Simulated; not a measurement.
# H_i (6-fold void) in CaWO4 (I4_1/a), charge +1

One charge state (+1) of a hydrogen interstitial in CaWO4 (I4_1/a), run in a cell of 144 host atoms with 1 H put in.

Calculated with an electronic-structure code; plane-wave PAW DFT, PBEsol; relaxation and single points of a defect supercell at fixed charge in a uniform background.

### 1. The starting structure

The cell holds 145 atoms: 24 Ca, 24 W, 96 O and 1 H. Cell: a = 13.462 Å, b = 13.462 Å, c = 20.193 Å, α = 134.3°, β = 134.3°, γ = 66.6°. It derives from CaWO4 (space group I4_1/a). Nearest the centre at fractional (0.768, 0.518, 0.500): H145 at 0.00 Å, O130 at 2.08 Å, O93 at 2.08 Å, O89 at 2.09 Å, O126 at 2.09 Å, O131 at 2.27 Å, O96 at 2.27 Å, W123 at 2.42 Å. The cell carries charge +1.

The host's dielectric constants go in as inputs: (3.90, 3.90, 3.98) for the electrons alone, (12.13, 12.13, 10.21) with the ions, from a response run on this crystal (DFPT, PBEsol) at that run's own cell.

The cell's shortest repeat is 12.4 Å.

### 2. Geometry, PBEsol

Each atom starts 0.08 Å or so off its site in a random direction. Forces are taken at the zone centre alone. The cell holds 1 electron fewer than the neutral one, with a uniform background that keeps it neutral on the whole.

qp1.relax_smeared/input.yaml

```yaml
crystal:
  lattice:
    - [-2.61152064, 2.61152064, 5.62740027]
    - [2.61152064, -2.61152064, 5.62740027]
    - [2.61152064, 2.61152064, -5.62740027]
  atoms:
    - { symbol: Ca, position: [0.25, 0.75, 0.5] }
    - { symbol: Ca, position: [0.5, 0.5, 0.0] }
    - { symbol: W, position: [0.75, 0.25, 0.5] }
    - { symbol: W, position: [0.0, 0.0, 0.0] }
    - { symbol: O, position: [0.15471456, 0.75730449, 0.0859642] }
    - { symbol: O, position: [0.6713403, 0.06875036, 0.9140358] }
    - { symbol: O, position: [0.59528544, 0.49269551, 0.4140358] }
    - { symbol: O, position: [0.0786597, 0.18124964, 0.5859642] }
    - { symbol: O, position: [0.50730449, 0.9213403, 0.10258993] }
    - { symbol: O, position: [0.81875036, 0.40471456, 0.89741007] }
    - { symbol: O, position: [0.24269551, 0.3286597, 0.39741007] }
    - { symbol: O, position: [0.93124964, 0.84528544, 0.60258993] }
  supercell: [2, 2, 3]
  defects:
    - { interstitial: { symbol: H, position: [0.767532, 0.517532, 0.5] } }
total_charge: 1
basis:
  ecutwfc: 420
  xc_grid: 2
hamiltonian:
  xc: pbesol
kpoints:
  mp_grid: { grid: [1, 1, 1] }
scf:
  occupations: { method: fermi_dirac, width: 0.01 }
  max_iter: 80
output:
  forces: true
  charged_corrections: { epsilon: [3.9, 3.9, 3.98], static_epsilon: [12.13, 12.13, 10.21] }
relax:
  f_tol: 0.01
  max_steps: 80
  random_displacement: { amplitude: 0.08, seed: 7 }
checkpoint:
  write: "../qp1.relax_smeared.run"
  compress: false
  write_wavefunctions: true
  write_every: 100000
```

The run is started by

```
dft run input.yaml --threads 4 --pin off --max-ram 15073MiB --backend cpu --events-out ev --progress --plain --runs-dir out
```

Numbers of over 12 decimals in the logs are rounded to 6 here.

The log of the run:

```text
[... repeated set-up lines and file paths are left out, and long positions are rounded to six places ...]
Engine: dft, aarch64-unknown-linux-gnu
Pseudopotentials: kind: paw
Pseudopotential: Ca, paw, valence charge 10, recommended cutoff 420 eV (normal), Ca.paw
Pseudopotential: W, paw, valence charge 14, recommended cutoff 420 eV (normal), W.paw
Pseudopotential: O, paw, valence charge 6, recommended cutoff 420 eV (normal), O.paw
Pseudopotential: H, paw, valence charge 1, recommended cutoff 420 eV (normal), H.paw
Functional definition: PBEsol
  exchange = pbesol_x
  correlation = pbesol_c
Crystal: 145 atoms, lattice volume = 1842.197 Å³
Basis set: ecut = 420 eV, 36007 PW (Γ), exchange–correlation on 180×180×270 points (8 copies of the dense FFT grid, shifted against one another)
Bands: 721, of which v1, the nominal top of the filled ones, is band 576 counted from 1 (575 counted from 0)
Symmetry: 1 space group operations
k-points: 1
Non-local potential: Ca, projectors of the file, l = 0: 3, l = 1: 2, l = 2: 2
Non-local potential: W, projectors of the file, l = 0: 3, l = 1: 2, l = 2: 2, l = 3: 1
Non-local potential: O, projectors of the file, l = 0: 2, l = 1: 2, l = 2: 1
Non-local potential: H, projectors of the file, l = 0: 2, l = 1: 1
PAW form: soft (Blöchl's): semilocal exchange-correlation on the pseudo side does not see the compensation charge
PAW frozen core: Ca, regenerated for the run's functional, and the local potential with it (the file was generated under x = pbe(κ = 0.804, μ = 0.219515), c = pbe(β = 0.066725))
PAW frozen core: W, regenerated for the run's functional, and the local potential with it (the file was generated under x = pbe(κ = 0.804, μ = 0.219515), c = pbe(β = 0.066725))
PAW frozen core: O, regenerated for the run's functional, and the local potential with it (the file was generated under x = pbe(κ = 0.804, μ = 0.219515), c = pbe(β = 0.066725))
PAW one-centre angular grid: Ca, 110 points (default); XC on 64 Gauss nodes
PAW one-centre angular grid: W, 590 points (default); XC on 64 Gauss nodes
PAW one-centre angular grid: O, 110 points (default); XC on 64 Gauss nodes
PAW one-centre angular grid: H, 110 points (default); XC on 64 Gauss nodes
Initial density: superposition of atomic densities (neutral atoms scaled as one to the charged cell's electrons: chi_scale 0, normalization atom), corrected by the library's trained network
Initial wavefunctions: pseudopotential atomic-orbital guess
Functional: x = pbesol(κ = 0.804, μ = 0.123457), c = pbesol(β = 0.046)
SCF iter   1: F=—  HF=-343204.361266 eV  |F-HF|=—  |Δ(HF+E_count)|=         —  Δρ=1.63e-2  dr2=5.40e0  ethr=1.77e-3  ⟨swp⟩=6.0  Hψ=3064  notcnv=0  defer=54
preconditioner: auto → Resta (q_TF=auto, 2.523 Å⁻¹)  ε∞=4.5  [insulator: Δε(μ)=2.469 eV  Ē_g=13.884 eV  σ=0.010 eV  W_gap=1.00  n_scr=488 (ndim 8)  ℏωp=26.1 eV  f_vac=0.038  D(μ)=0.00/eV (n_scr^D=0)  ε∞_Penn≈4.5]
SCF iter   2: F=—  HF=-343203.263749 eV  |F-HF|=—  |Δ(HF+E_count)|=    1.10e0  Δρ=5.83e-3  dr2=8.35e-1  ethr=4.69e-4  ⟨swp⟩=2.0  Hψ=1125  notcnv=0  defer=138
SCF iter   3: F=—  HF=-343203.113107 eV  |F-HF|=—  |Δ(HF+E_count)|=   1.51e-1  Δρ=2.11e-3  dr2=1.56e-1  ethr=7.25e-5  ⟨swp⟩=4.0  Hψ=897  notcnv=0  defer=138
SCF iter   4: F=—  HF=-343203.076980 eV  |F-HF|=—  |Δ(HF+E_count)|=   3.61e-2  Δρ=1.09e-3  dr2=2.80e-2  ethr=1.36e-5  ⟨swp⟩=3.0  Hψ=1130  notcnv=0  defer=139
SCF iter   5: F=—  HF=-343203.071651 eV  |F-HF|=—  |Δ(HF+E_count)|=   5.33e-3  Δρ=4.32e-4  dr2=4.96e-3  ethr=2.43e-6  ⟨swp⟩=3.0  Hψ=969  notcnv=0  defer=139
SCF iter   6: F=—  HF=-343203.070912 eV  |F-HF|=—  |Δ(HF+E_count)|=   7.39e-4  Δρ=1.75e-4  dr2=7.07e-4  ethr=4.30e-7  ⟨swp⟩=3.0  Hψ=888  notcnv=0  defer=139
SCF iter   7: F=—  HF=-343203.070004 eV  |F-HF|=—  |Δ(HF+E_count)|=   9.09e-4  Δρ=8.13e-5  dr2=1.16e-4  ethr=6.14e-8  ⟨swp⟩=2.0  Hψ=1102  notcnv=0  defer=139
SCF iter   8: F=—  HF=-343203.070009 eV  |F-HF|=—  |Δ(HF+E_count)|=   5.84e-6  Δρ=2.76e-5  dr2=1.51e-5  ethr=1.01e-8  ⟨swp⟩=2.0  Hψ=962  notcnv=0  defer=139
SCF iter   9: F=—  HF=-343203.070012 eV  |F-HF|=—  |Δ(HF+E_count)|=   2.84e-6  Δρ=1.74e-5  dr2=5.50e-6  ethr=2.17e-10  ⟨swp⟩=4.0  Hψ=2233  notcnv=0
SCF iter  10: F=-343203.070012 eV  HF=-343203.070012 eV  |F-HF|=2.40e-7  |Δ(HF+E_count)|=   2.79e-8  Δρ=5.06e-6  dr2=3.80e-7  ethr=2.17e-10  ⟨swp⟩=3.0  Hψ=1747  notcnv=0
SCF 1 converged in 10 iterations: F = -343203.070012 eV  dr2 = 3.80e-7
  greatest PAW one-centre occupation: 1.000 electrons in one spin orbital (limit 2), on the W atom at site 15 (counted from 0), in its partial waves of l = 0
relax step   1: F+E_penalty+E_count = -343203.07001246 eV  Δ(F+E_penalty+E_count) = +0.000e0 eV  max|allowed force component| = 6.802e0 eV/Å  Δτ_max = 0.0000 Å  (10 SCF iters, dr2 threshold 2.50e-6 eV, accepted)
[... the SCF cycles and remarks between the steps are left out from here to the last step ...]
relax step   2: F+E_penalty+E_count = -343212.99598353 eV  Δ(F+E_penalty+E_count) = -9.926e0 eV  max|allowed force component| = 1.119e0 eV/Å  Δτ_max = 0.1948 Å  (7 SCF iters, dr2 threshold 1.00e-4 eV, accepted)
relax step   3: F+E_penalty+E_count = -343214.37422827 eV  Δ(F+E_penalty+E_count) = -1.378e0 eV  max|allowed force component| = 2.191e0 eV/Å  Δτ_max = 0.1948 Å  (7 SCF iters, dr2 threshold 7.83e-5 eV, accepted)
relax step   4: F+E_penalty+E_count = -343215.52431639 eV  Δ(F+E_penalty+E_count) = -1.150e0 eV  max|allowed force component| = 2.177e0 eV/Å  Δτ_max = 0.1975 Å  (6 SCF iters, dr2 threshold 1.00e-4 eV, accepted)
relax step   5: F+E_penalty+E_count = -343215.11322342 eV  Δ(F+E_penalty+E_count) = +4.111e-1 eV  max|allowed force component| = 8.539e0 eV/Å  Δτ_max = 0.1958 Å  (6 SCF iters, dr2 threshold 1.00e-4 eV, rejected (line search))
relax step   6: F+E_penalty+E_count = -343215.89528410 eV  Δ(F+E_penalty+E_count) = -3.710e-1 eV  max|allowed force component| = 1.497e0 eV/Å  Δτ_max = 0.0951 Å  (9 SCF iters, accepted)
relax step   7: F+E_penalty+E_count = -343216.06643716 eV  Δ(F+E_penalty+E_count) = -1.712e-1 eV  max|allowed force component| = 4.737e-1 eV/Å  Δτ_max = 0.0973 Å  (5 SCF iters, dr2 threshold 1.00e-4 eV, accepted)
relax step   8: F+E_penalty+E_count = -343216.18727588 eV  Δ(F+E_penalty+E_count) = -1.208e-1 eV  max|allowed force component| = 3.634e-1 eV/Å  Δτ_max = 0.1480 Å  (6 SCF iters, dr2 threshold 2.25e-5 eV, accepted)
relax step   9: F+E_penalty+E_count = -343216.27446821 eV  Δ(F+E_penalty+E_count) = -8.719e-2 eV  max|allowed force component| = 3.532e-1 eV/Å  Δτ_max = 0.1929 Å  (7 SCF iters, dr2 threshold 1.32e-5 eV, accepted)
relax step  10: F+E_penalty+E_count = -343216.31558338 eV  Δ(F+E_penalty+E_count) = -4.112e-2 eV  max|allowed force component| = 3.170e-1 eV/Å  Δτ_max = 0.1477 Å  (6 SCF iters, dr2 threshold 7.34e-5 eV, accepted)
relax step  11: F+E_penalty+E_count = -343216.36045899 eV  Δ(F+E_penalty+E_count) = -4.488e-2 eV  max|allowed force component| = 1.955e-1 eV/Å  Δτ_max = 0.0786 Å  (6 SCF iters, dr2 threshold 8.10e-5 eV, accepted)
relax step  12: F+E_penalty+E_count = -343216.36159445 eV  Δ(F+E_penalty+E_count) = -1.135e-3 eV  max|allowed force component| = 3.234e-1 eV/Å  Δτ_max = 0.0904 Å  (7 SCF iters, dr2 threshold 1.45e-5 eV, accepted)
relax step  13: F+E_penalty+E_count = -343216.37909809 eV  Δ(F+E_penalty+E_count) = -1.750e-2 eV  max|allowed force component| = 8.322e-2 eV/Å  Δτ_max = 0.0256 Å  (5 SCF iters, dr2 threshold 3.97e-5 eV, accepted)
relax step  14: F+E_penalty+E_count = -343216.38126983 eV  Δ(F+E_penalty+E_count) = -2.172e-3 eV  max|allowed force component| = 3.902e-2 eV/Å  Δτ_max = 0.0152 Å  (7 SCF iters, dr2 threshold 4.59e-7 eV, accepted)
relax step  15: F+E_penalty+E_count = -343216.38236369 eV  Δ(F+E_penalty+E_count) = -1.094e-3 eV  max|allowed force component| = 7.572e-2 eV/Å  Δτ_max = 0.0092 Å  (7 SCF iters, dr2 threshold 1.01e-7 eV, accepted)
relax step  16: F+E_penalty+E_count = -343216.38236188 eV  Δ(F+E_penalty+E_count) = +1.803e-6 eV  max|allowed force component| = 5.087e-2 eV/Å  Δτ_max = 0.0064 Å  (5 SCF iters, dr2 threshold 1.26e-6 eV, rejected (line search))
relax step  17: F+E_penalty+E_count = -343216.38236369 eV  Δ(F+E_penalty+E_count) = -7.916e-9 eV  max|allowed force component| = 7.576e-2 eV/Å  Δτ_max = 0.0000 Å  (7 SCF iters, accepted)
relax step  18: F+E_penalty+E_count = -343216.38236284 eV  Δ(F+E_penalty+E_count) = +8.579e-7 eV  max|allowed force component| = 5.054e-2 eV/Å  Δτ_max = 0.0064 Å  (4 SCF iters, dr2 threshold 5.74e-6 eV, rejected (line search))
relax step  19: F+E_penalty+E_count = -343216.38268950 eV  Δ(F+E_penalty+E_count) = -3.258e-4 eV  max|allowed force component| = 3.532e-2 eV/Å  Δτ_max = 0.0031 Å  (6 SCF iters, accepted)
relax step  20: F+E_penalty+E_count = -343216.38304978 eV  Δ(F+E_penalty+E_count) = -3.603e-4 eV  max|allowed force component| = 9.370e-3 eV/Å  Δτ_max = 0.0110 Å  (7 SCF iters, dr2 threshold 2.71e-7 eV, accepted)
iter 1 solved again at ethr=3.60e-12 eV; its pass at ethr=3.10e-3 eV (dr2=4.14e-8 eV) is discarded
SCF iter   1: F=—  HF=-343216.383042 eV  |F-HF|=—  |Δ(HF+E_count)|=         —  Δρ=1.34e-6  dr2=4.16e-8  ethr=3.60e-12  ⟨swp⟩=2.0  Hψ=2004  notcnv=0  defer=141
SCF iter   2: F=-343216.383050 eV  HF=-343216.383050 eV  |F-HF|=5.76e-9  |Δ(HF+E_count)|=   7.84e-6  Δρ=7.79e-7  dr2=1.68e-8  ethr=3.60e-12  ⟨swp⟩=3.0  Hψ=1747  notcnv=0
SCF 21 converged in 2 iterations: F = -343216.383050 eV  dr2 = 1.68e-8
relax step  21: F+E_penalty+E_count = -343216.38304979 eV  Δ(F+E_penalty+E_count) = -1.036e-8 eV  max|allowed force component| = 9.366e-3 eV/Å  Δτ_max = 0.0000 Å  (2 SCF iters, accepted)
NSCF: frozen V_eff on 1 k-points
the band table was solved once a step of the walk had ended and its energy, with any forces and stress, was formed, with the checks that follow a solve (2557 applications of the Hamiltonian). They found nothing against the state; [...]
SCF converged after 2 iterations
Free energy (F): -343216.383050 eV
Harris-Foulkes:  -343216.383050 eV  (|F-HF|=5.76e-9)
Internal energy: -343216.383050 eV  (E = F + TS)
E sigma→0 (E₀):  -343216.383050 eV
Fermi energy:    9.265128 eV
--- Per-component energies (eV) ---
  E_band       = -9374.298257
  E_kinetic    = 34167.818189
  E_local      = -75597.016816  (includes V_loc(G=0)·N_el)
  E_nonlocal   = 6234.565891
  E_hartree    = 26278.765021
  E_xc         = -16580.183367
  E_vxc        = -18733.443012  (∫ρ·V_xc dr)
  E_paw        = -237154.330106  (= ΣΔE_a)
  E_vpaw       = -8003.983688  (= ΣTr[D̂ρ^β])
  E_aug_tail   = 0.231877  (compensation charges beyond the density's cutoff)
  E_ewald      = -80577.795454
  E_core_change = 11.561715  (= ΣΔE_core)
  E_smearing   = -0.000000  (= −TS)
  E_closure    = 0.000000  (closes the sum)
  E_deformation_potential = 17.157017  (in the stress; not in F)
  Σ components = -343216.383050   (vs F -343216.383050, Δ=0.00e0)
--- Forces (eV/Å), atoms counted from 1 ---
  atom   1  Ca    -0.00158556     0.00008052    -0.00008793
  atom   2  Ca    -0.00011805     0.00037714    -0.00120637
  [... 61 atoms left out ...]
  atom  64  W      0.00381402    -0.00099559    -0.00936561
  [... 24 atoms left out ...]
  atom  89  O      0.00030987    -0.00328369     0.00142147
  [... 3 atoms left out ...]
  atom  93  O     -0.00127363    -0.00158625     0.00071825
  [... 2 atoms left out ...]
  atom  96  O     -0.00725822    -0.00559339     0.00477893
  [... 26 atoms left out ...]
  atom 123  W      0.00332371     0.00456186    -0.00116469
  [... 2 atoms left out ...]
  atom 126  O     -0.00308293    -0.00546036     0.00845399
  [... 3 atoms left out ...]
  atom 130  O     -0.00110939    -0.00075553     0.00235745
  atom 131  O      0.00031727    -0.00088292    -0.00088174
  [... 2 atoms left out ...]
  atom 134  Ca    -0.00248278    -0.00035234    -0.00034610
  [... 10 atoms left out ...]
  atom 145  H      0.00541059     0.00475856    -0.00403444
  max |Σ_I F_I| component: 3.26e-5 eV/Å
--- Charged-cell corrections in eV (Makov–Payne, q = +1.000 e, ε = [12.130, 12.130, 10.210]) ---
  F (periodic)     = -343216.383050  (uncorrected; the corrections below are reported, never added to it)
  E_corr1          = +0.147596  (monopole, q²α_M/2ε̄L, of the cell on which ε is isotropic)
  F Makov-Payne    = -343216.235454  (F + E_corr1; no measured alignment; for a localised charge, not one spread in a band: unchecked)
  no potential alignment in this run, which stands beside a crystal: run the host's input off dft write-host-input, and read the two finished runs by dft place-levels (neither reads a slab, a wire or a sheet, whose cell leaves a vacuum)
--- Band table (eV) ---
  k-point 0: bands = ["-66.6209", "-66.2400", "-66.1934", "-66.1479", [... 713 left out ...] "15.2400", "15.2636", "15.2696", "15.2802"]
--- Relaxed structure (21 steps of the walk, 18 accepted, 0 SCFs on fresh bases) ---
  F+E_penalty+E_count = -343216.38304979 eV   max|allowed force component| = 9.366e-3 eV/Å
  atoms:
    - { symbol: Ca, position: [0.125269, 0.375738, 0.167218] }
    - { symbol: Ca, position: [0.253290, 0.251147, 0.003045] }
    [... 61 atoms left out ...]
    - { symbol: W, position: [-0.001893, 0.491496, 0.666969] }
    [... 24 atoms left out ...]
    - { symbol: O, position: [0.599697, 0.391541, 0.381600] }
    [... 3 atoms left out ...]
    - { symbol: O, position: [0.761951, 0.464441, 0.374418] }
    [... 2 atoms left out ...]
    - { symbol: O, position: [0.973751, 0.420596, 0.542152] }
    [... 26 atoms left out ...]
    - { symbol: W, position: [0.878709, 0.630824, 0.501142] }
    [... 2 atoms left out ...]
    - { symbol: O, position: [0.810098, 0.532083, 0.612935] }
    [... 3 atoms left out ...]
    - { symbol: O, position: [0.906788, 0.707627, 0.630380] }
    - { symbol: O, position: [0.616971, 0.668634, 0.465341] }
    [... 2 atoms left out ...]
    - { symbol: Ca, position: [0.745289, 0.763162, 0.668783] }
    [... 10 atoms left out ...]
    - { symbol: H, position: [0.742465, 0.485455, 0.523758] }
```

It took 13 min on 4 threads of Arm Neoverse V1, shared host; peak memory 4.2 GiB.

Step by step:

| step | energy less that of the first step (eV) | largest force component (eV/Å) |
| --- | --- | --- |
| 1 | 0.0000 | 6.8017 |
| 2 | -9.9260 | 1.1190 |
| 3 | -11.3042 | 2.1907 |
| 4 | -12.4543 | 2.1769 |
| 5 | -12.0432 | 8.5386 |
| 6 | -12.8253 | 1.4971 |
| 7 | -12.9964 | 0.4737 |
| 8 | -13.1173 | 0.3634 |
| 9 | -13.2045 | 0.3532 |
| 10 | -13.2456 | 0.3170 |
| 11 | -13.2904 | 0.1955 |
| 12 | -13.2916 | 0.3234 |
| 13 | -13.3091 | 0.0832 |
| 14 | -13.3113 | 0.0390 |
| 15 | -13.3124 | 0.0757 |
| 16 | -13.3124 | 0.0509 |
| 17 | -13.3124 | 0.0758 |
| 18 | -13.3124 | 0.0505 |
| 19 | -13.3127 | 0.0353 |
| 20 | -13.3130 | 0.0094 |
| 21 | -13.3130 | 0.0094 |

Relaxation steps 5, 16, 18 were tried and not accepted.

The atoms that moved most (Å, from the sites as typed, ahead of the random displacement, the mean shift of all atoms taken out):

| atom | dx | dy | dz | length |
| --- | --- | --- | --- | --- |
| H145 | 0.147 | 0.222 | -1.046 | 1.080 |
| O68 | -0.173 | -0.305 | 0.108 | 0.367 |
| O126 | -0.077 | -0.319 | 0.108 | 0.345 |
| O89 | 0.102 | 0.202 | 0.063 | 0.235 |
| Ca85 | -0.002 | -0.067 | -0.174 | 0.186 |
| O91 | 0.107 | 0.123 | 0.043 | 0.169 |
| Ca134 | 0.108 | -0.078 | 0.057 | 0.144 |
| W64 | -0.035 | 0.036 | -0.124 | 0.134 |

The largest force component ends at 0.0094 eV/Å, within the tolerance of 0.01 eV/Å. The energy fell by 13.31 eV, counted from the randomly displaced start.

Neighbours of H145 at the end:

| atom | distance (Å) |
| --- | --- |
| O126 | 1.024 |
| O89 | 1.637 |
| Ca85 | 2.358 |
| W64 | 2.489 |
| O91 | 2.499 |
| O128 | 2.597 |
| Ca134 | 2.685 |
| O96 | 2.696 |

Among the atoms that came to bonding distance: O126–H145 1.02 Å (from 2.09).

(Continued in part 2 of 2.)

[Logs are printed without paths, hosts, clocks, repeated set-up lines and the standing remarks that a program may print on its own settings, such as how far it seeks lower states.]

[Hosts, paths, dates, database ids (printed as entryN), source tags and the programs' standing remarks are cut or masked in the printed files.]

[A defect's name tells the site on which it was built; relaxed atoms can leave that site.]

[For some hosts the program warned that the k-mesh of the response run may be too coarse for force constants and the static dielectric constant; such warnings are not shown here.]
